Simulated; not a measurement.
# GaBO3 (R-3c): As_O, q = 0

Wanted: the geometry of As_O at charge 0 in GaBO3 (R-3c), and the states that it brings. We take a cell of 80 host atoms with 1 O taken out and 1 As put in.

Method: plane-wave PAW DFT, PBEsol; relaxation and single points of a defect supercell.

### 1. Set-up

The cell holds 80 atoms: 16 Ga, 16 B, 47 O and 1 As. Its edges and angles: a = 10.832 Å, b = 10.832 Å, c = 10.832 Å, α = 50.1°, β = 50.1°, γ = 50.1°. It derives from GaBO3 (space group R-3c). Nearest the centre at fractional (0.625, 0.474, 0.276): As46 at 0.00 Å, B63 at 1.38 Å, Ga72 at 1.99 Å, Ga41 at 1.99 Å, O77 at 2.39 Å, O25 at 2.39 Å, O68 at 2.75 Å, O28 at 2.75 Å.

Screening for the image-charge correction: ε∞ = (3.90, 3.90, 3.48), ε0 = (10.39, 10.39, 11.08), computed on the host (DFPT, PBEsol).

The cell's shortest repeat is 9.2 Å.

Spin is on, and the cell's moment is fixed at 1 μB.

### 2. Geometry, PBEsol

Each atom starts 0.08 Å or so off its site in a random direction: a symmetric start keeps its symmetry, and would miss off-centre moves and Jahn–Teller distortions. Forces are taken at one point at (¼, ¼, ¼). The electron count is odd, so at least one spin is unpaired; this run locks the moment at 1 μB.

The input, q0_M1.relax/input.yaml:

```yaml
crystal:
  lattice:
    - [4.58490462, 2.64709591, 9.44984534]
    - [-4.58490462, 2.64709591, 9.44984534]
    - [0.0, -5.29419183, 9.44984534]
  atoms:
    - { symbol: Ga, position: [0.25, 0.25, 0.25] }
    - { symbol: Ga, position: [0.0, 0.0, 0.0] }
    - { symbol: B, position: [0.125, 0.125, 0.125] }
    - { symbol: B, position: [0.375, 0.375, 0.375] }
    - { symbol: O, position: [0.47446154, 0.27553846, 0.125] }
    - { symbol: O, position: [0.125, 0.47446154, 0.27553846] }
    - { symbol: O, position: [0.27553846, 0.125, 0.47446154] }
    - { symbol: O, position: [0.375, 0.02553846, 0.22446154] }
    - { symbol: O, position: [0.22446154, 0.375, 0.02553846] }
    - { symbol: O, position: [0.02553846, 0.22446154, 0.375] }
    - { symbol: Ga, position: [0.25, 0.25, 0.75] }
    - { symbol: Ga, position: [0.0, 0.0, 0.5] }
    - { symbol: B, position: [0.125, 0.125, 0.625] }
    - { symbol: B, position: [0.375, 0.375, 0.875] }
    - { symbol: O, position: [0.47446154, 0.27553846, 0.625] }
    - { symbol: O, position: [0.125, 0.47446154, 0.77553846] }
    - { symbol: O, position: [0.27553846, 0.125, 0.97446154] }
    - { symbol: O, position: [0.375, 0.02553846, 0.72446154] }
    - { symbol: O, position: [0.22446154, 0.375, 0.52553846] }
    - { symbol: O, position: [0.02553846, 0.22446154, 0.875] }
    - { symbol: Ga, position: [0.25, 0.75, 0.25] }
    - { symbol: Ga, position: [0.0, 0.5, 0.0] }
    - { symbol: B, position: [0.125, 0.625, 0.125] }
    - { symbol: B, position: [0.375, 0.875, 0.375] }
    - { symbol: O, position: [0.47446154, 0.77553846, 0.125] }
    - { symbol: O, position: [0.125, 0.97446154, 0.27553846] }
    - { symbol: O, position: [0.27553846, 0.625, 0.47446154] }
    - { symbol: O, position: [0.375, 0.52553846, 0.22446154] }
    - { symbol: O, position: [0.22446154, 0.875, 0.02553846] }
    - { symbol: O, position: [0.02553846, 0.72446154, 0.375] }
    - { symbol: Ga, position: [0.25, 0.75, 0.75] }
    - { symbol: Ga, position: [0.0, 0.5, 0.5] }
    - { symbol: B, position: [0.125, 0.625, 0.625] }
    - { symbol: B, position: [0.375, 0.875, 0.875] }
    - { symbol: O, position: [0.47446154, 0.77553846, 0.625] }
    - { symbol: O, position: [0.125, 0.97446154, 0.77553846] }
    - { symbol: O, position: [0.27553846, 0.625, 0.97446154] }
    - { symbol: O, position: [0.375, 0.52553846, 0.72446154] }
    - { symbol: O, position: [0.22446154, 0.875, 0.52553846] }
    - { symbol: O, position: [0.02553846, 0.72446154, 0.875] }
    - { symbol: Ga, position: [0.75, 0.25, 0.25] }
    - { symbol: Ga, position: [0.5, 0.0, 0.0] }
    - { symbol: B, position: [0.625, 0.125, 0.125] }
    - { symbol: B, position: [0.875, 0.375, 0.375] }
    - { symbol: O, position: [0.97446154, 0.27553846, 0.125] }
    - { symbol: As, position: [0.625, 0.47446154, 0.27553846] }
    - { symbol: O, position: [0.77553846, 0.125, 0.47446154] }
    - { symbol: O, position: [0.875, 0.02553846, 0.22446154] }
    - { symbol: O, position: [0.72446154, 0.375, 0.02553846] }
    - { symbol: O, position: [0.52553846, 0.22446154, 0.375] }
    - { symbol: Ga, position: [0.75, 0.25, 0.75] }
    - { symbol: Ga, position: [0.5, 0.0, 0.5] }
    - { symbol: B, position: [0.625, 0.125, 0.625] }
    - { symbol: B, position: [0.875, 0.375, 0.875] }
    - { symbol: O, position: [0.97446154, 0.27553846, 0.625] }
    - { symbol: O, position: [0.625, 0.47446154, 0.77553846] }
    - { symbol: O, position: [0.77553846, 0.125, 0.97446154] }
    - { symbol: O, position: [0.875, 0.02553846, 0.72446154] }
    - { symbol: O, position: [0.72446154, 0.375, 0.52553846] }
    - { symbol: O, position: [0.52553846, 0.22446154, 0.875] }
    - { symbol: Ga, position: [0.75, 0.75, 0.25] }
    - { symbol: Ga, position: [0.5, 0.5, 0.0] }
    - { symbol: B, position: [0.625, 0.625, 0.125] }
    - { symbol: B, position: [0.875, 0.875, 0.375] }
    - { symbol: O, position: [0.97446154, 0.77553846, 0.125] }
    - { symbol: O, position: [0.625, 0.97446154, 0.27553846] }
    - { symbol: O, position: [0.77553846, 0.625, 0.47446154] }
    - { symbol: O, position: [0.875, 0.52553846, 0.22446154] }
    - { symbol: O, position: [0.72446154, 0.875, 0.02553846] }
    - { symbol: O, position: [0.52553846, 0.72446154, 0.375] }
    - { symbol: Ga, position: [0.75, 0.75, 0.75] }
    - { symbol: Ga, position: [0.5, 0.5, 0.5] }
    - { symbol: B, position: [0.625, 0.625, 0.625] }
    - { symbol: B, position: [0.875, 0.875, 0.875] }
    - { symbol: O, position: [0.97446154, 0.77553846, 0.625] }
    - { symbol: O, position: [0.625, 0.97446154, 0.77553846] }
    - { symbol: O, position: [0.77553846, 0.625, 0.97446154] }
    - { symbol: O, position: [0.875, 0.52553846, 0.72446154] }
    - { symbol: O, position: [0.72446154, 0.875, 0.52553846] }
    - { symbol: O, position: [0.52553846, 0.72446154, 0.875] }
  host:
    repeats: [2, 2, 2]
    atoms:
      - { symbol: Ga, position: [0.5, 0.5, 0.5] }
      - { symbol: Ga, position: [0.0, 0.0, 0.0] }
      # ... 8 more atoms of the perfect host
basis:
  ecutwfc: 420
  xc_grid: 2
hamiltonian:
  xc: pbesol
kpoints:
  mp_grid: { grid: [1, 1, 1], shift: [0.25, 0.25, 0.25] }
magnetization:
  spin_polarized: true
  initial_magnetization: 1
  spin_locking: { lock_magnetization: hard }
scf:
  occupations: { method: fixed }
  max_iter: 100
output:
  forces: true
  charged_corrections:
    epsilon: [3.9, 3.9, 3.48]
    static_epsilon: [10.39, 10.39, 11.08]
    defect_position: [0.625, 0.474446, 0.275554]
relax:
  f_tol: 0.02
  max_steps: 80
  random_displacement: { amplitude: 0.08, seed: 146 }
checkpoint:
  write: "../q0_M1.relax.run"
  compress: false
  write_wavefunctions: true
  write_every: 100000
```

Launch:

```
dft run input.yaml --threads 4 --pin off --max-ram 6594MiB --backend cpu --events-out ev --progress --plain --runs-dir out
```

Numbers of over 12 decimals in the logs are rounded to 6 here.

Log:

```text
[... repeated set-up lines and file paths are left out, and long positions are rounded to six places ...]
Engine: dft, aarch64-unknown-linux-gnu
Pseudopotentials: kind: paw
Pseudopotential: Ga, paw, valence charge 13, recommended cutoff 420 eV (normal), Ga.paw
Pseudopotential: B, paw, valence charge 3, recommended cutoff 420 eV (normal), B.paw
Pseudopotential: O, paw, valence charge 6, recommended cutoff 420 eV (normal), O.paw
Pseudopotential: As, paw, valence charge 15, recommended cutoff 420 eV (normal), As.paw
Functional definition: PBEsol
  exchange = pbesol_x
  correlation = pbesol_c
Crystal: 80 atoms, lattice volume = 688.139 Å³
Basis set: ecut = 420 eV, 13447 PW (Γ), exchange–correlation on 150×150×150 points (8 copies of the dense FFT grid, shifted against one another)
Bands: 357, of which v1, the nominal top of the filled ones, is band 277 counted from 1 (276 counted from 0)
Symmetry: 1 space group operations
k-points: 1
Non-local potential: Ga, projectors of the file, l = 0: 2, l = 1: 2, l = 2: 3, l = 3: 1
Non-local potential: B, projectors of the file, l = 0: 2, l = 1: 2, l = 2: 1
Non-local potential: O, projectors of the file, l = 0: 2, l = 1: 2, l = 2: 1
Non-local potential: As, projectors of the file, l = 0: 2, l = 1: 2, l = 2: 3, l = 3: 1
PAW form: soft (Blöchl's): semilocal exchange-correlation on the pseudo side does not see the compensation charge
PAW frozen core: Ga, regenerated for the run's functional, and the local potential with it (the file was generated under x = pbe(κ = 0.804, μ = 0.219515), c = pbe(β = 0.066725))
PAW frozen core: B, regenerated for the run's functional, and the local potential with it (the file was generated under x = pbe(κ = 0.804, μ = 0.219515), c = pbe(β = 0.066725))
PAW frozen core: O, regenerated for the run's functional, and the local potential with it (the file was generated under x = pbe(κ = 0.804, μ = 0.219515), c = pbe(β = 0.066725))
PAW frozen core: As, regenerated for the run's functional, and the local potential with it (the file was generated under x = pbe(κ = 0.804, μ = 0.219515), c = pbe(β = 0.066725))
PAW one-centre angular grid: Ga, 590 points (default); XC on 64 Gauss nodes
PAW one-centre angular grid: B, 110 points (default); XC on 64 Gauss nodes
PAW one-centre angular grid: O, 110 points (default); XC on 64 Gauss nodes
PAW one-centre angular grid: As, 590 points (default); XC on 64 Gauss nodes
Initial density: superposition of atomic densities (chi_scale 0.1, normalization cell, long waves kept (reshape's long-wave potential 0.66 eV rms))
Starting moments: Σ|m| = 1 μB on 80 of 80 sites
Initial wavefunctions: pseudopotential atomic-orbital guess
Functional: x = pbesol(κ = 0.804, μ = 0.123457), c = pbesol(β = 0.046)
SCF iter   1: F=—  HF=-93570.190524 eV  |F-HF|=—  |Δ(HF+E_count)|=         —  Δρ=6.51e-2 (↑6.40e-2 ↓6.51e-2)  dr2=9.43e1  dr2_m=1.38e-1  M=1.000 μB ∫|m|=1.028 μB  β_m=0.30  ethr=3.10e-3  ⟨swp⟩=4.5  Hψ=2621  notcnv=0  defer=154
preconditioner: auto → Resta (q_TF=auto, 2.631 Å⁻¹)  ε∞=4.0  [insulator: Δε(μ)=0.081 eV  Ē_g=19.180 eV  n_scr=210 (ndim 8)  ℏωp=33.0 eV  f_vac=0.000  ε∞_Penn≈4.0]
spin=Collinear: Resta preconditioning applied to the charge; magnetization (m = ρ↑ − ρ↓) channel mixes plain (no charge-response kernel on spin).
SCF iter   2: F=—  HF=-93550.789041 eV  |F-HF|=—  |Δ(HF+E_count)|=    1.94e1  Δρ=4.23e-2 (↑4.17e-2 ↓4.23e-2)  dr2=3.85e1  dr2_m=5.32e-2  M=1.000 μB ∫|m|=1.040 μB  β_m=0.53  ethr=3.10e-3  ⟨swp⟩=3.0  Hψ=1305  notcnv=0  defer=157
SCF iter   3: F=—  HF=-93538.583806 eV  |F-HF|=—  |Δ(HF+E_count)|=    1.22e1  Δρ=1.49e-2 (↑1.25e-2 ↓1.49e-2)  dr2=3.69e0  dr2_m=7.32e-2  M=1.000 μB ∫|m|=1.136 μB  β_m=0.54  ethr=3.10e-3  ⟨swp⟩=3.0  Hψ=1841  notcnv=0  defer=156
SCF iter   4: F=—  HF=-93537.726047 eV  |F-HF|=—  |Δ(HF+E_count)|=   8.58e-1  Δρ=5.10e-3 (↑4.31e-3 ↓5.10e-3)  dr2=4.31e-1  dr2_m=2.54e-2  M=1.000 μB ∫|m|=1.132 μB  β_m=0.63  ethr=6.68e-4  ⟨swp⟩=2.0  Hψ=1207  notcnv=0  defer=157
SCF iter   5: F=—  HF=-93537.737085 eV  |F-HF|=—  |Δ(HF+E_count)|=   1.10e-2  Δρ=1.96e-3 (↑1.58e-3 ↓1.96e-3)  dr2=6.45e-2  dr2_m=3.01e-3  M=1.000 μB ∫|m|=1.103 μB  β_m=0.75  ethr=7.79e-5  ⟨swp⟩=2.5  Hψ=1120  notcnv=0  defer=157
SCF iter   6: F=—  HF=-93537.756479 eV  |F-HF|=—  |Δ(HF+E_count)|=   1.94e-2  Δρ=6.33e-4 (↑6.33e-4 ↓5.84e-4)  dr2=7.23e-3  dr2_m=4.71e-5  M=1.000 μB ∫|m|=1.084 μB  β_m=0.75  ethr=1.17e-5  ⟨swp⟩=3.0  Hψ=1122  notcnv=0  defer=157
SCF iter   7: F=—  HF=-93537.757308 eV  |F-HF|=—  |Δ(HF+E_count)|=   8.29e-4  Δρ=2.62e-4 (↑2.43e-4 ↓2.62e-4)  dr2=1.33e-3  dr2_m=6.33e-6  M=1.000 μB ∫|m|=1.082 μB  β_m=0.72  ethr=1.31e-6  ⟨swp⟩=2.0  Hψ=1284  notcnv=0  defer=157
SCF iter   8: F=—  HF=-93537.757243 eV  |F-HF|=—  |Δ(HF+E_count)|=   6.48e-5  Δρ=5.66e-5 (↑5.49e-5 ↓5.66e-5)  dr2=6.32e-5  dr2_m=6.49e-7  M=1.000 μB ∫|m|=1.081 μB  β_m=0.81  ethr=2.40e-7  ⟨swp⟩=2.0  Hψ=1047  notcnv=0  defer=157
SCF iter   9: F=—  HF=-93537.757299 eV  |F-HF|=—  |Δ(HF+E_count)|=   5.62e-5  Δρ=2.98e-5 (↑2.79e-5 ↓2.98e-5)  dr2=1.71e-5  dr2_m=1.50e-7  M=1.000 μB ∫|m|=1.081 μB  β_m=0.77  ethr=1.81e-9  ⟨swp⟩=4.0  Hψ=2381  notcnv=0
SCF iter  10: F=-93537.757297 eV  HF=-93537.757299 eV  |F-HF|=1.73e-6  |Δ(HF+E_count)|=   1.83e-7  Δρ=1.07e-5 (↑1.06e-5 ↓1.07e-5)  dr2=2.25e-6  dr2_m=5.50e-9  M=1.000 μB ∫|m|=1.080 μB  ethr=1.81e-9  ⟨swp⟩=4.0  Hψ=2380  notcnv=0
SCF 1 converged in 10 iterations: F = -93537.757297 eV  dr2 = 2.25e-6
  greatest PAW one-centre occupation: 1.000 electrons in one spin orbital (limit 2), on the As atom at site 45 (counted from 0), in its partial waves of l = 2
relax step   1: F+E_penalty+E_count = -93537.75729710 eV  Δ(F+E_penalty+E_count) = +0.000e0 eV  max|allowed force component| = 3.073e1 eV/Å  Δτ_max = 0.0000 Å  (10 SCF iters, dr2 threshold 1.00e-5 eV, accepted)
[... the SCF cycles and remarks between the steps are left out from here to the last step ...]
relax step   2: F+E_penalty+E_count = -93548.61739360 eV  Δ(F+E_penalty+E_count) = -1.086e1 eV  max|allowed force component| = 1.233e1 eV/Å  Δτ_max = 0.1946 Å  (7 SCF iters, dr2 threshold 1.00e-4 eV, accepted)
relax step   3: F+E_penalty+E_count = -93552.35350733 eV  Δ(F+E_penalty+E_count) = -3.736e0 eV  max|allowed force component| = 2.332e0 eV/Å  Δτ_max = 0.1614 Å  (7 SCF iters, dr2 threshold 1.00e-4 eV, accepted)
relax step   4: F+E_penalty+E_count = -93552.45535487 eV  Δ(F+E_penalty+E_count) = -1.018e-1 eV  max|allowed force component| = 1.538e0 eV/Å  Δτ_max = 0.1260 Å  (5 SCF iters, dr2 threshold 1.00e-4 eV, accepted)
relax step   5: F+E_penalty+E_count = -93552.45451864 eV  Δ(F+E_penalty+E_count) = +8.362e-4 eV  max|allowed force component| = 5.303e-1 eV/Å  Δτ_max = 0.0895 Å  (5 SCF iters, dr2 threshold 1.00e-4 eV, rejected (line search))
relax step   6: F+E_penalty+E_count = -93552.53751027 eV  Δ(F+E_penalty+E_count) = -8.216e-2 eV  max|allowed force component| = 4.724e-1 eV/Å  Δτ_max = 0.0448 Å  (8 SCF iters, accepted)
relax step   7: F+E_penalty+E_count = -93552.54626708 eV  Δ(F+E_penalty+E_count) = -8.757e-3 eV  max|allowed force component| = 1.190e-2 eV/Å  Δτ_max = 0.0230 Å  (5 SCF iters, dr2 threshold 2.11e-5 eV, accepted)
iter 1 solved again at ethr=1.87e-10 eV; its pass at ethr=3.10e-3 eV (dr2=1.04e-6 eV) is discarded
SCF iter   1: F=—  HF=-93552.546268 eV  |F-HF|=—  |Δ(HF+E_count)|=         —  Δρ=6.81e-6 (↑6.81e-6 ↓6.71e-6)  dr2=1.03e-6  dr2_m=2.47e-9  M=1.000 μB ∫|m|=1.096 μB  β_m=0.30  ethr=1.87e-10  ⟨swp⟩=1.0  Hψ=1644  notcnv=0  defer=153
SCF iter   2: F=—  HF=-93552.546268 eV  |F-HF|=—  |Δ(HF+E_count)|=   2.48e-7  Δρ=3.98e-6 (↑3.98e-6 ↓3.90e-6)  dr2=4.11e-7  dr2_m=1.53e-9  M=1.000 μB ∫|m|=1.096 μB  β_m=0.44  ethr=1.87e-10  ⟨swp⟩=2.0  Hψ=1013  notcnv=0  defer=153
SCF iter   3: F=—  HF=-93552.546268 eV  |F-HF|=—  |Δ(HF+E_count)|=   5.29e-8  Δρ=1.78e-6 (↑1.78e-6 ↓1.75e-6)  dr2=1.04e-7  dr2_m=3.99e-10  M=1.000 μB ∫|m|=1.096 μB  β_m=0.66  ethr=7.43e-11  ⟨swp⟩=2.0  Hψ=1013  notcnv=0  defer=153
SCF iter   4: F=-93552.546268 eV  HF=-93552.546268 eV  |F-HF|=1.69e-9  |Δ(HF+E_count)|=  4.37e-10  Δρ=4.21e-7 (↑4.19e-7 ↓4.21e-7)  dr2=3.60e-9  dr2_m=5.87e-12  M=1.000 μB ∫|m|=1.096 μB  ethr=1.81e-11  ⟨swp⟩=3.0  Hψ=1724  notcnv=0
SCF 8 converged in 4 iterations: F = -93552.546268 eV  dr2 = 3.60e-9
relax step   8: F+E_penalty+E_count = -93552.54626767 eV  Δ(F+E_penalty+E_count) = -5.940e-7 eV  max|allowed force component| = 1.196e-2 eV/Å  Δτ_max = 0.0000 Å  (4 SCF iters, accepted)
NSCF: frozen V_eff on 1 k-points
the band table was solved once a step of the walk had ended and its energy, with any forces and stress, was formed, with the checks that follow a solve (2950 applications of the Hamiltonian). They found nothing against the state; [...]
SCF converged after 4 iterations
Magnetization: 1.0000 μB (277.0000 up, 276.0000 down)
Absolute magnetization: 1.0912 μB (∫|ρ↑−ρ↓|, with the PAW one-centre terms)
Spin contamination: 0.0025 ħ² per cell (⟨S²⟩ above its minimum at these occupations)
Per-site moments (μB) at R_I (Å): [(1.5289448534688936e-5, 0.811962), (0.000125318, 0.801367), (0.00124716, 0.565126), [... 77 left out ...]
Free energy (F): -93552.546268 eV
Harris-Foulkes:  -93552.546268 eV  (|F-HF|=1.69e-9)
Internal energy: -93552.546268 eV  (E = F + TS)
E sigma→0 (E₀):  -93552.546268 eV
Fermi energy:    10.509604 (↑ 10.509604, ↓ 9.337020) eV
--- Per-component energies (eV) ---
  E_band       = -628.243144
  E_kinetic    = 11067.999885
  E_local      = -45252.705264  (includes V_loc(G=0)·N_el)
  E_nonlocal   = 8774.197320
  E_hartree    = 19585.191854
  E_xc         = -5080.406156
  E_vxc        = -5981.901078  (∫ρ·V_xc dr)
  E_paw        = -41561.896561  (= ΣΔE_a)
  E_vpaw       = -8406.335573  (= ΣTr[D̂ρ^β])
  E_aug_tail   = 0.116837  (compensation charges beyond the density's cutoff)
  E_ewald      = -41101.712164
  E_core_change = 16.667980  (= ΣΔE_core)
  E_smearing   = -0.000000  (= −TS)
  E_closure    = 0.000000  (closes the sum)
  Σ components = -93552.546268   (vs F -93552.546268, Δ=0.00e0)
--- Forces (eV/Å), atoms counted from 1 ---
  atom   1  Ga     0.00167436     0.00106586    -0.00137495
  atom   2  Ga     0.00049684    -0.00088645    -0.00157143
  [... 12 atoms left out ...]
  atom  15  O     -0.00439285    -0.01051415    -0.00492136
  [... 9 atoms left out ...]
  atom  25  O     -0.00024116    -0.00213435     0.00668998
  [... 2 atoms left out ...]
  atom  28  O      0.00139208    -0.00143399    -0.00156331
  [... 12 atoms left out ...]
  atom  41  Ga     0.00159457     0.00066104     0.00744248
  [... 4 atoms left out ...]
  atom  46  As     0.00294532    -0.01195578    -0.00455853
  atom  47  O      0.00812220     0.00046324     0.00068641
  [... 15 atoms left out ...]
  atom  63  B      0.00090826    -0.00121271    -0.00038134
  [... 4 atoms left out ...]
  atom  68  O      0.00082321    -0.00068235    -0.00205001
  [... 3 atoms left out ...]
  atom  72  Ga     0.00503366     0.00451174    -0.00017797
  [... 4 atoms left out ...]
  atom  77  O      0.00546049     0.00039996     0.00076175
  [... 3 atoms left out ...]
  max |Σ_I F_I| component: 5.67e-5 eV/Å
--- Band table (eV) ---
  k-point 0 ↑: bands = ["-24.3841", "-24.3288", "-24.3169", "-24.2111", [... 349 left out ...] "20.7276", "20.8028", "20.8906", "20.9520"]
  k-point 0 ↓: bands = ["-24.2413", "-24.2174", "-24.2040", "-24.1850", [... 349 left out ...] "20.7463", "20.8172", "20.9115", "20.9678"]
--- Relaxed structure (8 steps of the walk, 7 accepted, 0 SCFs on fresh bases) ---
  F+E_penalty+E_count = -93552.54626767 eV   max|allowed force component| = 1.196e-2 eV/Å
  atoms:
    - { symbol: Ga, position: [0.246845, 0.248811, 0.254551] }
    - { symbol: Ga, position: [0.004676, -0.003972, -0.003315] }
    [... 12 atoms left out ...]
    - { symbol: O, position: [0.470850, 0.268252, 0.636021] }
    [... 9 atoms left out ...]
    - { symbol: O, position: [0.466619, 0.800817, 0.104709] }
    [... 2 atoms left out ...]
    - { symbol: O, position: [0.376231, 0.521536, 0.226253] }
    [... 12 atoms left out ...]
    - { symbol: Ga, position: [0.758124, 0.221798, 0.244784] }
    [... 4 atoms left out ...]
    - { symbol: As, position: [0.624871, 0.458943, 0.291877] }
    - { symbol: O, position: [0.777393, 0.114945, 0.482883] }
    [... 15 atoms left out ...]
    - { symbol: B, position: [0.624222, 0.663427, 0.087522] }
    [... 4 atoms left out ...]
    - { symbol: O, position: [0.872376, 0.524823, 0.229527] }
    [... 3 atoms left out ...]
    - { symbol: Ga, position: [0.489500, 0.506195, 0.529470] }
    [... 4 atoms left out ...]
    - { symbol: O, position: [0.781659, 0.646240, 0.949954] }
    [... 3 atoms left out ...]
```

Run time: 3.6 min. Hardware: 4 threads of Arm Neoverse V2, shared host; peak memory 3.1 GiB.

Relaxation path:

```csv
step,energy less that of the first step (eV),largest force component (eV/Å)
1,0.0000,30.7271
2,-10.8601,12.3253
3,-14.5962,2.3319
4,-14.6981,1.5376
5,-14.6972,0.5303
6,-14.7802,0.4724
7,-14.7890,0.0119
8,-14.7890,0.0120
```

Relaxation step 5 was tried and not accepted.

The atoms that moved most (Å, from the sites as typed, ahead of the random displacement, the mean shift of all atoms taken out):

```csv
atom,dx,dy,dz,length
B63,-0.178,0.309,0.000,0.356
Ga41,0.169,-0.015,-0.241,0.294
Ga72,-0.074,-0.157,0.236,0.293
O77,-0.067,0.213,0.025,0.225
O25,-0.150,0.164,-0.029,0.224
O59,0.018,-0.044,0.161,0.168
O50,0.028,-0.039,-0.160,0.167
As46,0.073,-0.117,0.005,0.138
```

The largest force component ends at 0.0120 eV/Å, within the tolerance of 0.02 eV/Å. The energy fell by 14.79 eV, counted from the randomly displaced start.

Neighbours of As46 at the end:

```csv
atom,distance (Å)
B63,1.874
Ga72,2.218
Ga41,2.218
O77,2.725
O25,2.728
O47,2.736
O15,2.740
O68,2.769
O28,2.777
O45,2.804
O27,2.812
```

(Part 1 of 2 ends here.)

[Logs are printed without paths, hosts, clocks, repeated set-up lines and the standing remarks that a program may print on its own settings, such as how far it seeks lower states.]

[Hosts, paths, dates, database ids (printed as entryN), source tags and the programs' standing remarks are cut or masked in the printed files.]

[A defect's name tells the site on which it was built; relaxed atoms can leave that site.]

[For some hosts the program warned that the k-mesh of the response run may be too coarse for force constants and the static dielectric constant; such warnings are not shown here.]
